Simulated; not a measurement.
Rows from a G0W0 calculation on NH4Br (P-43m) (G0W0 on PBE, plane waves, PAW; 4×4×4 mesh, 411 empty bands, screening to 200 eV), in eV. Spin-orbit coupling is left out.

| row | k | band | start | Σx | Σc at the solution | Vxc |
| --- | --- | --- | --- | --- | --- | --- |
| A | Γ | v1 | 1.090 | -19.659 | 1.986 | -15.915 |
| B | Γ | c2 | 8.141 | -3.219 | -3.497 | -7.182 |
| C | (0.000, -0.500, -0.500) | c2 | 7.753 | -5.095 | -3.764 | -9.719 |
| D | (0.000, -0.500, -0.500) | c1 | 6.834 | -4.952 | -3.605 | -9.237 |
| E | Γ | c1 | 5.396 | -6.328 | -3.554 | -10.566 |
| F | (0.000, -0.500, -0.500) | v1 | 1.176 | -19.647 | 1.972 | -15.911 |

Q: Work out each quasiparticle level and how far it moved.

The quasiparticle equation reads E = start + Σx + Σc(E) − Vxc.

| row | E (eV) | shift (eV) |
| --- | --- | --- |
| A | -0.667 | −1.758 |
| B | 8.607 | +0.466 |
| C | 8.613 | +0.860 |
| D | 7.513 | +0.680 |
| E | 6.080 | +0.684 |
| F | -0.587 | −1.763 |

The gap over the computed points goes from 4.22 eV to 6.67 eV.

Limits: not at the basis limit; no spin-orbit coupling; coarse k mesh.

The run (G0W0, PBE, H4BrN, 6 atoms, k-mesh 4×4×4, cutoff 420 eV, 411 empty bands, screening cutoff 200 eV, contour deformation) took 16 s on 1 × NVIDIA H100 80GB HBM3 (shared by up to 3 runs) with 3 threads of AMD EPYC 7R13 (Zen 3), shared host.

[Runs of the session that timed out or met a known fault of the program may be left out.]

[Cells called generated may have been cut or substituted from an entry of the Crystallography Open Database or the Materials Project.]

[Hosts, paths, dates, database ids (printed as entryN), source tags and the programs' standing remarks are cut or masked in the printed files.]
